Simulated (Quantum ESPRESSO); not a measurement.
**Strain and the band edges of MgO2**

What does a small strain do to the gap and valleys of MgO2? The cell was relaxed beforehand at this level; its volume lies 3.6 % under that of the starting entry.

Method: DFT PBEsol, scalar-relativistic, plane waves, PseudoDojo stringent norm-conserving pseudopotentials, in Quantum ESPRESSO 7.5.

### 1. The structure

Symmetry: R-3m, No. 166, trigonal system. Conventional cell: a = 3.169 Å, b = 3.169 Å, c = 10.370 Å, α = 90.00°, β = 90.00°, γ = 120.00°. Mg has 6 O at 2.08 Å nearest. O has 1 O at 1.47 Å and 3 Mg at 2.08 Å nearest. Farther neighbours and most contacts between anions are not listed.

### 2. Ground state

The self-consistent density of the unstrained cell, on which its band runs build.

scf.in reads:

```
 &control
    calculation='scf',
    prefix='x',
    outdir='./tmp',
    pseudo_dir='./pseudo',
    tprnfor=.true.,
    tstress=.true.,
 /
 &system
    ibrav=0,
    nat=3,
    ntyp=2,
    ecutwfc=92.0,
    occupations='fixed',
    nbnd=13,
 /
 &electrons
    conv_thr=1.0d-12,
    mixing_beta=0.7,
    electron_maxstep=100,
 /
ATOMIC_SPECIES
 Mg     24.3050  Mg.upf
 O      15.9990  O.upf
CELL_PARAMETERS angstrom
     1.584393517    0.914750024    3.456714107
    -1.584393517    0.914750024    3.456714107
     0.000000000   -1.829500047    3.456714107
ATOMIC_POSITIONS crystal
 Mg     0.000000000   0.000000000   0.000000000
 O      0.429122485   0.429122485   0.429122485
 O      0.570877515   0.570877515   0.570877515
K_POINTS automatic
 9 9 9 0 0 0
```

On the command line:

```
OMP_NUM_THREADS=1 mpirun -n 4 pw.x -nk 4 -in scf.in > scf.out
```

The log of the run:

```text
Program PWSCF v.7.5

     This program is part of the open-source Quantum ESPRESSO suite
     for quantum simulation of materials; please cite
         "P. Giannozzi et al., J. Phys.:Condens. Matter 21 395502 (2009);
         "P. Giannozzi et al., J. Phys.:Condens. Matter 29 465901 (2017);
         "P. Giannozzi et al., J. Chem. Phys. 152 154105 (2020);
     in publications or presentations arising from this work. More details at

     Message from routine setup:
[...]
Total force =     0.000020     Total SCF correction =     0.000002

     Computing stress (Cartesian axis) and pressure

          total   stress  (Ry/bohr**3)                   (kbar)     P=       -0.05
  -0.00000049   0.00000000   0.00000000           -0.07        0.00        0.00
   0.00000000  -0.00000049   0.00000000            0.00       -0.07        0.00
  -0.00000000   0.00000000  -0.00000014           -0.00        0.00       -0.02

     Writing all to output data dir ./tmp/x.save/ :
     XML data file, charge density, pseudopotentials, collected wavefunctions

   JOB DONE.
[key lines of the parts left out:]
!    total energy              =    -184.65839844 Ry
convergence has been achieved in  10 iterations
```

It took 16 s on 4 MPI ranks of Arm Neoverse V2, shared host; peak memory 0.08 GiB.

Numbers from this step:

* free energy: -2512.4055 eV
* energy per atom: -837.4685 eV
* volume per atom: 10.02 Å³
* pressure: -0.005333 GPa
* gap on the ground-state mesh: 2.490 eV

At this level the gap is 2.49 eV on the k-mesh of the self-consistent run, which can miss the band edges.

### 3. Curvature at the band edges

Central differences along 13 directions give the curvature at each extremum. Two step lengths are used, which the caption names.

bands.in reads:

```
 &control
  verbosity = 'high'
    calculation='bands',
    prefix='x',
    outdir='./tmp',
    pseudo_dir='./pseudo',
 /
 &system
  nbnd = 20
    ibrav=0,
    nat=3,
    ntyp=2,
    ecutwfc=92.0,
    occupations='fixed',
 /
 &electrons
  diago_full_acc = .true.
  diago_thr_init = 1.0d-9
    conv_thr=1.0d-12,
    mixing_beta=0.7,
    electron_maxstep=100,
 /
ATOMIC_SPECIES
 Mg     24.3050  Mg.upf
 O      15.9990  O.upf
CELL_PARAMETERS angstrom
     1.584393517    0.914750024    3.456714107
    -1.584393517    0.914750024    3.456714107
     0.000000000   -1.829500047    3.456714107
ATOMIC_POSITIONS crystal
 Mg     0.000000000   0.000000000   0.000000000
 O      0.429122485   0.429122485   0.429122485
 O      0.570877515   0.570877515   0.570877515
K_POINTS crystal
 106
  -0.500000000 -0.500000000 -0.500000000 1
  -0.489913438 -0.510086562 -0.500000000 1
  -0.494176520 -0.494176520 -0.511646959 1
  -0.477993875 -0.477993875 -0.477993875 1
  -0.488749901 -0.503014455 -0.508235644 1
  -0.496985545 -0.511250099 -0.491764356 1
  -0.477307043 -0.491571596 -0.484439319 1
  -0.508428404 -0.522692957 -0.515560681 1
      [... 98 more points cut here ...]
```

On the command line:

```
OMP_NUM_THREADS=1 mpirun -n 4 pw.x -nk 4 -in bands.in > bands.out
```

The log of the run:

```text
[banner, memory and clock lines left out]
Program PWSCF v.7.5

     Atomic positions and unit cell read from directory:
     ./tmp/x.save/

     Message from routine setup:
     using ibrav=0 with symmetry is DISCOURAGED, use correct ibrav instead

     G-vector sticks info

     bravais-lattice index     =            0
     lattice parameter (alat)  =       7.3907  a.u.
     unit-cell volume          =     202.8508 (a.u.)^3
     number of atoms/cell      =            3
     number of atomic types    =            2
     number of electrons       =        22.00
[...]
23.8368  23.8656  24.2382  28.5735

          k =-0.0000 0.0249-0.5657 (  3002 PWs)   bands (ev):

[...]
23.8366  23.8659  24.2382  28.5735

          k =-0.0000-0.0000-0.5408 (  3002 PWs)   bands (ev):

[...]
23.8710  23.8710  24.1883  28.4956

     [... levels at further points cut ...]
          k = 0.0287-0.0287-0.5945 (  3005 PWs)   bands (ev):

   -66.3819 -33.3760 -33.3385 -33.3383 -14.3767  -9.4524   1.5829   2.6964
     2.7054   6.7152   6.7488   9.1970  11.6625  16.3798  20.9271  21.0547
    23.7948  23.8969  24.3201  28.5714

     XML data file, pseudopotentials, collected wavefunctions
```

The job ended after 12 s (4 MPI ranks; peak memory 0.08 GiB; 48 s of CPU time).

Numbers from this step:

```
gap                             : 2.418 eV
least direct gap at the extrema : 2.418 eV
```

Principal masses from central differences at 0.008 and 0.03 1/Å; none where several bands meet, where no mass tensor could be fitted or where the gap at the point is too small for a parabola; 0.04 and 0.08 1/Å away from Γ, extrapolated to zero step, since the plane-wave count jumps with k. Band extrema:

```tsv
band	point	k1	k2	k3	valleys in the zone	degeneracy	E - E_VBM (eV)	direct gap there (eV)	m1 (m_e)	m2 (m_e)	m3 (m_e)	DOS mass of one valley (m_e)	conductivity mass (m_e)	non-parabolicity (1/eV)
conduction	T	-0.5	-0.5	0.5	1	1	2.418	2.418	0.714	0.95	0.95	0.864	0.856	-
valence	T	-0.5	-0.5	0.5	1	2	0	2.418	-	-	-	-	-	-
```

The refined gap is 2.418 eV, 72 meV under the value on the ground-state mesh, which misses an extremum.

### 4. Ground state of the strained cell: uniform, +1 %

Uniform scaling of the cell gives the volume potentials and the stiffness against it.

The cell differs from the one that the last finished run ended in (a 3.911 → 3.950 Å, b 3.911 → 3.950 Å, c 3.911 → 3.950 Å).

relax.in reads:

```
 &control
    calculation='relax',
    prefix='x',
    outdir='./tmp',
    pseudo_dir='./pseudo',
    tprnfor=.true.,
    tstress=.true.,
    forc_conv_thr=1.5d-04,
    etot_conv_thr=1.0d-06,
    nstep=40,
 /
 &system
    ibrav=0,
    nat=3,
    ntyp=2,
    ecutwfc=92.0,
    occupations='fixed',
    nbnd=13,
 /
 &electrons
    conv_thr=1.0d-10,
    mixing_beta=0.7,
    electron_maxstep=100,
 /
 &ions
 /
ATOMIC_SPECIES
 Mg     24.3050  Mg.upf
 O      15.9990  O.upf
CELL_PARAMETERS angstrom
     1.600237452    0.923897524    3.491281248
    -1.600237452    0.923897524    3.491281248
     0.000000000   -1.847795048    3.491281248
ATOMIC_POSITIONS crystal
 Mg     0.000000000   0.000000000   0.000000000
 O      0.429122485   0.429122485   0.429122485
 O      0.570877515   0.570877515   0.570877515
K_POINTS automatic
 9 9 9 0 0 0
```

On the command line:

```
OMP_NUM_THREADS=1 mpirun -n 4 pw.x -nk 4 -in relax.in > relax.out
```

The log of the run:

```text
[banner, memory and clock lines left out]
Program PWSCF v.7.5

     Message from routine setup:
     using ibrav=0 with symmetry is DISCOURAGED, use correct ibrav instead

     G-vector sticks info

     bravais-lattice index     =            0
     lattice parameter (alat)  =       7.4646  a.u.
     unit-cell volume          =     208.9974 (a.u.)^3
     number of atoms/cell      =            3
     number of atomic types    =            2
     number of electrons       =        22.00
[...]
bfgs converged in   3 scf cycles and   2 bfgs steps
     (criteria: energy <  1.0E-06 Ry, force <  1.5E-04 Ry/Bohr)

     End of BFGS Geometry Optimization

     Final energy             =    -184.6576003256 Ry

     File ./tmp/x.bfgs deleted, as requested
Begin final coordinates

ATOMIC_POSITIONS (crystal)
[...]
O                0.4294064358        0.4294064358        0.4294064358
O                0.5705935642        0.5705935642        0.5705935642
End final coordinates

     XML data file, charge density, pseudopotentials, collected wavefunctions
[key lines of the parts left out:]
!    total energy              =    -184.65760033 Ry
convergence has been achieved in   4 iterations
```

It took 32 s on 4 MPI ranks; peak memory 0.14 GiB; 2.2 min of CPU time.

Hardly anything moved in the relaxation; the energy changed by under 0.2 meV an atom.

### 5. Strained cell: uniform, +1 %

The levels at the band extrema in this cell.

bands.in reads:

```
 &control
  verbosity = 'high'
    calculation='bands',
    prefix='x',
    outdir='./tmp',
    pseudo_dir='./pseudo',
 /
 &system
  nbnd = 18
    ibrav=0,
    nat=3,
    ntyp=2,
    ecutwfc=92.0,
    occupations='fixed',
 /
 &electrons
  diago_full_acc = .true.
  diago_thr_init = 1.0d-9
    conv_thr=1.0d-10,
    mixing_beta=0.7,
    electron_maxstep=100,
 /
 ATOMIC_SPECIES
 Mg     24.3050  Mg.upf
 O      15.9990  O.upf
CELL_PARAMETERS angstrom
     1.600237452    0.923897524    3.491281248
    -1.600237452    0.923897524    3.491281248
     0.000000000   -1.847795048    3.491281248
ATOMIC_POSITIONS crystal
 Mg     0.000000000   0.000000000   0.000000000
 O      0.429406436   0.429406436   0.429406436
 O      0.570593564   0.570593564   0.570593564
K_POINTS crystal
 2
   0.500000000  0.500000000  0.500000000 1
   0.500000000  0.500000000  0.500000000 1
```

On the command line:

```
OMP_NUM_THREADS=1 mpirun -n 4 pw.x -nk 4 -in bands.in > bands.out
```

The log of the run:

```text
[banner, memory and clock lines left out]
Program PWSCF v.7.5

     Atomic positions and unit cell read from directory:
     ./tmp/x.save/

     Message from routine setup:
     using ibrav=0 with symmetry is DISCOURAGED, use correct ibrav instead

     Message from routine divide_et_impera:
     suboptimal parallelization: some nodes have no k-points

     G-vector sticks info

     bravais-lattice index     =            0
     lattice parameter (alat)  =       7.4646  a.u.
     unit-cell volume          =     208.9974 (a.u.)^3
     number of atoms/cell      =            3
[...]
Computing kpt #:     1  of     1 on this pool

     ethr =  1.00E-09,  avg # of iterations = 29.0

     End of band structure calculation

          k = 0.0000 0.0000 0.5657 (  3092 PWs)   bands (ev):

   -66.8356 -33.8217 -33.7868 -33.7868 -14.5516  -9.6958   1.3060   2.4580
     2.4580   6.3996   6.3996   8.6762  11.2253  15.7092  20.4743  20.4743
    23.3007  23.3007

          k = 0.0000 0.0000 0.5657 (  3092 PWs)   bands (ev):

   -66.8356 -33.8217 -33.7868 -33.7868 -14.5516  -9.6958   1.3060   2.4580
     2.4580   6.3996   6.3996   8.6762  11.2253  15.7092  20.4743  20.4743
    23.3007  23.3007

     XML data file, pseudopotentials, collected wavefunctions
```

The job ended after 1.2 s (4 MPI ranks; peak memory 0.14 GiB).

From the highest filled level of the list; bands 1 to 11 are filled. Levels at the listed points:

```tsv
k1	k2	k3	band 9 (eV)	band 10 (eV)	band 11 (eV)	band 12 (eV)	band 13 (eV)	band 14 (eV)
0.5	0.5	0.5	-3.942	0	0	2.277	4.826	9.31
0.5	0.5	0.5	-3.942	0	0	2.277	4.826	9.31
```

### 6. Ground state of the strained cell: uniform, -1 %

The same strain reversed: the difference of the two runs gives the linear term.

The cell differs from the one that the last finished run ended in (a 3.950 → 3.872 Å, b 3.950 → 3.872 Å, c 3.950 → 3.872 Å).

Changes to relax.in since step 4:

```diff
@@ -30,5 +30,5 @@
 CELL_PARAMETERS angstrom
-     1.600237452    0.923897524    3.491281248
-    -1.600237452    0.923897524    3.491281248
-     0.000000000   -1.847795048    3.491281248
+     1.568549582    0.905602524    3.422146966
+    -1.568549582    0.905602524    3.422146966
+     0.000000000   -1.811205047    3.422146966
 ATOMIC_POSITIONS crystal
```

On the command line:

```
OMP_NUM_THREADS=1 mpirun -n 4 pw.x -nk 4 -in relax.in > relax.out
```

The log of the run:

```text
[banner, memory and clock lines left out]
Program PWSCF v.7.5

     Message from routine setup:
     using ibrav=0 with symmetry is DISCOURAGED, use correct ibrav instead

     G-vector sticks info

     bravais-lattice index     =            0
     lattice parameter (alat)  =       7.3168  a.u.
     unit-cell volume          =     196.8260 (a.u.)^3
     number of atoms/cell      =            3
     number of atomic types    =            2
     number of electrons       =        22.00
[...]
bfgs converged in   3 scf cycles and   2 bfgs steps
     (criteria: energy <  1.0E-06 Ry, force <  1.5E-04 Ry/Bohr)

     End of BFGS Geometry Optimization

     Final energy             =    -184.6575285031 Ry

     File ./tmp/x.bfgs deleted, as requested
Begin final coordinates

ATOMIC_POSITIONS (crystal)
[...]
O                0.4288498937        0.4288498937        0.4288498937
O                0.5711501063        0.5711501063        0.5711501063
End final coordinates

     XML data file, charge density, pseudopotentials, collected wavefunctions
[key lines of the parts left out:]
!    total energy              =    -184.65752850 Ry
convergence has been achieved in   6 iterations
```

It took 35 s on 4 MPI ranks; peak memory 0.14 GiB; 2.3 min of CPU time.

Hardly anything moved in the relaxation; the energy changed by under 0.2 meV an atom.

### 7. Strained cell: uniform, -1 %

Changes to bands.in since step 5:

```diff
@@ -26,9 +26,9 @@
 CELL_PARAMETERS angstrom
-     1.600237452    0.923897524    3.491281248
-    -1.600237452    0.923897524    3.491281248
-     0.000000000   -1.847795048    3.491281248
+     1.568549582    0.905602524    3.422146966
+    -1.568549582    0.905602524    3.422146966
+     0.000000000   -1.811205047    3.422146966
 ATOMIC_POSITIONS crystal
  Mg     0.000000000   0.000000000   0.000000000
- O      0.429406436   0.429406436   0.429406436
- O      0.570593564   0.570593564   0.570593564
+ O      0.428849894   0.428849894   0.428849894
+ O      0.571150106   0.571150106   0.571150106
 K_POINTS crystal
```

On the command line:

```
OMP_NUM_THREADS=1 mpirun -n 4 pw.x -nk 4 -in bands.in > bands.out
```

The log of the run:

```text
[banner, memory and clock lines left out]
Program PWSCF v.7.5

     Atomic positions and unit cell read from directory:
     ./tmp/x.save/

     Message from routine setup:
     using ibrav=0 with symmetry is DISCOURAGED, use correct ibrav instead

     Message from routine divide_et_impera:
     suboptimal parallelization: some nodes have no k-points

     G-vector sticks info

     bravais-lattice index     =            0
     lattice parameter (alat)  =       7.3168  a.u.
     unit-cell volume          =     196.8260 (a.u.)^3
     number of atoms/cell      =            3
[...]
Computing kpt #:     1  of     1 on this pool

     ethr =  1.00E-09,  avg # of iterations = 23.0

     End of band structure calculation

          k = 0.0000 0.0000 0.5657 (  2942 PWs)   bands (ev):

   -65.9163 -32.9191 -32.8780 -32.8780 -14.1911  -9.2314   1.9294   2.9681
     2.9681   7.1199   7.1199   9.6846  12.0185  17.0583  21.6205  21.6205
    24.4399  24.4399

          k = 0.0000 0.0000 0.5657 (  2942 PWs)   bands (ev):

   -65.9163 -32.9191 -32.8780 -32.8780 -14.1911  -9.2314   1.9294   2.9681
     2.9681   7.1199   7.1199   9.6846  12.0185  17.0583  21.6205  21.6205
    24.4399  24.4399

     XML data file, pseudopotentials, collected wavefunctions
```

Wall time 1.2 s (4 MPI ranks); peak memory 0.14 GiB.

From the highest filled level of the list; bands 1 to 11 are filled. Levels at the listed points:

```tsv
k1	k2	k3	band 9 (eV)	band 10 (eV)	band 11 (eV)	band 12 (eV)	band 13 (eV)	band 14 (eV)
0.5	0.5	0.5	-4.152	0	0	2.565	4.899	9.938
0.5	0.5	0.5	-4.152	0	0	2.565	4.899	9.938
```

### 8. Ground state of the strained cell: along x, +1 %

A stretch along x gives the potentials and stresses for that axis.

The cell differs from the one that the last finished run ended in (a 3.872 → 3.917 Å, b 3.872 → 3.917 Å, c 3.872 → 3.911 Å, γ 47.8 → 48.2°).

Changes to relax.in since step 6:

```diff
@@ -30,5 +30,5 @@
 CELL_PARAMETERS angstrom
-     1.568549582    0.905602524    3.422146966
-    -1.568549582    0.905602524    3.422146966
-     0.000000000   -1.811205047    3.422146966
+     1.600237452    0.914750024    3.456714107
+    -1.600237452    0.914750024    3.456714107
+     0.000000000   -1.829500047    3.456714107
 ATOMIC_POSITIONS crystal
```

On the command line:

```
OMP_NUM_THREADS=1 mpirun -n 4 pw.x -nk 4 -in relax.in > relax.out
```

The log of the run:

```text
[banner, memory and clock lines left out]
Program PWSCF v.7.5

     Message from routine setup:
     using ibrav=0 with symmetry is DISCOURAGED, use correct ibrav instead

     G-vector sticks info

     bravais-lattice index     =            0
     lattice parameter (alat)  =       7.4029  a.u.
     unit-cell volume          =     204.8793 (a.u.)^3
     number of atoms/cell      =            3
     number of atomic types    =            2
     number of electrons       =        22.00
[...]
bfgs converged in   7 scf cycles and   6 bfgs steps
     (criteria: energy <  1.0E-06 Ry, force <  1.5E-04 Ry/Bohr)

     End of BFGS Geometry Optimization

     Final energy             =    -184.6582710256 Ry

     File ./tmp/x.bfgs deleted, as requested
Begin final coordinates

ATOMIC_POSITIONS (crystal)
[...]
O                0.4303704426        0.4303704426        0.4262561532
O                0.5696295574        0.5696295574        0.5737438468
End final coordinates

     XML data file, charge density, pseudopotentials, collected wavefunctions
[key lines of the parts left out:]
!    total energy              =    -184.65827103 Ry
convergence has been achieved in   5 iterations
```

Wall time 2.8 min (4 MPI ranks); peak memory 0.14 GiB.

Step by step:

```tsv
step	energy less that of the first step (eV)	largest force (eV/Å)
1	0.0000	0.0773
2	-0.0001	0.0358
3	-0.0002	0.0344
4	-0.0003	0.0301
5	-0.0003	0.0197
6	-0.0004	0.0032
7	-0.0004	0.0009
```

Final coordinates:

```cif
data_structure
_symmetry_space_group_name_H-M 'P 1'
_symmetry_Int_Tables_number 1
_cell_length_a 3.9174
_cell_length_b 3.9174
_cell_length_c 3.9110
_cell_angle_alpha 47.882
_cell_angle_beta 47.882
_cell_angle_gamma 48.220
_cell_volume 30.36
loop_
_atom_site_label
_atom_site_type_symbol
_atom_site_fract_x
_atom_site_fract_y
_atom_site_fract_z
_atom_site_occupancy
Mg1 Mg 0.00000 0.00000 0.00000 1
O2 O 0.43037 0.43037 0.42626 1
O3 O 0.56963 0.56963 0.57374 1
```

From the first step to the last the energy fell by 0.000 eV, and the largest move was 0.008 Å (O3 and 1 other atom alike).

### 9. Strained cell: along x, +1 %

Changes to bands.in since step 7:

```diff
@@ -26,9 +26,9 @@
 CELL_PARAMETERS angstrom
-     1.568549582    0.905602524    3.422146966
-    -1.568549582    0.905602524    3.422146966
-     0.000000000   -1.811205047    3.422146966
+     1.600237452    0.914750024    3.456714107
+    -1.600237452    0.914750024    3.456714107
+     0.000000000   -1.829500047    3.456714107
 ATOMIC_POSITIONS crystal
  Mg     0.000000000   0.000000000   0.000000000
- O      0.428849894   0.428849894   0.428849894
- O      0.571150106   0.571150106   0.571150106
+ O      0.430370443   0.430370443   0.426256153
+ O      0.569629557   0.569629557   0.573743847
 K_POINTS crystal
```

On the command line:

```
OMP_NUM_THREADS=1 mpirun -n 4 pw.x -nk 4 -in bands.in > bands.out
```

The log of the run:

```text
[banner, memory and clock lines left out]
Program PWSCF v.7.5

     Atomic positions and unit cell read from directory:
     ./tmp/x.save/

     Message from routine setup:
     using ibrav=0 with symmetry is DISCOURAGED, use correct ibrav instead

     Message from routine divide_et_impera:
     suboptimal parallelization: some nodes have no k-points

     G-vector sticks info

     bravais-lattice index     =            0
     lattice parameter (alat)  =       7.4029  a.u.
     unit-cell volume          =     204.8793 (a.u.)^3
     number of atoms/cell      =            3
[...]
Computing kpt #:     1  of     1 on this pool

     ethr =  1.00E-09,  avg # of iterations = 29.0

     End of band structure calculation

          k =-0.0000 0.0000 0.5666 (  3036 PWs)   bands (ev):

   -66.5287 -33.5226 -33.4829 -33.4816 -14.4281  -9.5381   1.5320   2.5967
     2.6252   6.6097   6.6646   9.0469  11.4545  16.1712  20.7416  20.8571
    23.5681  23.7892

          k =-0.0000 0.0000 0.5666 (  3036 PWs)   bands (ev):

   -66.5287 -33.5226 -33.4829 -33.4816 -14.4281  -9.5381   1.5320   2.5967
     2.6252   6.6097   6.6646   9.0469  11.4545  16.1712  20.7416  20.8571
    23.5681  23.7892

     XML data file, pseudopotentials, collected wavefunctions
```

The job ended after 1.2 s (4 MPI ranks; peak memory 0.14 GiB; 4.5 s of CPU time).

From the highest filled level of the list; bands 1 to 11 are filled. Levels at the listed points:

```tsv
k1	k2	k3	band 9 (eV)	band 10 (eV)	band 11 (eV)	band 12 (eV)	band 13 (eV)	band 14 (eV)
0.5	0.5	0.5	-4.039	-0.0548	0	2.382	4.79	9.507
0.5	0.5	0.5	-4.039	-0.0548	0	2.382	4.79	9.507
```

(Continued in part 2 of 2.)

[Launcher and loader lines and one remark on files are left out of these logs.]

[Logs are printed without paths, hosts, clocks, repeated set-up lines and the standing remarks that a program may print on its own settings, such as how far it seeks lower states.]

[Hosts, paths, dates, database ids (printed as entryN), source tags and the programs' standing remarks are cut or masked in the printed files.]
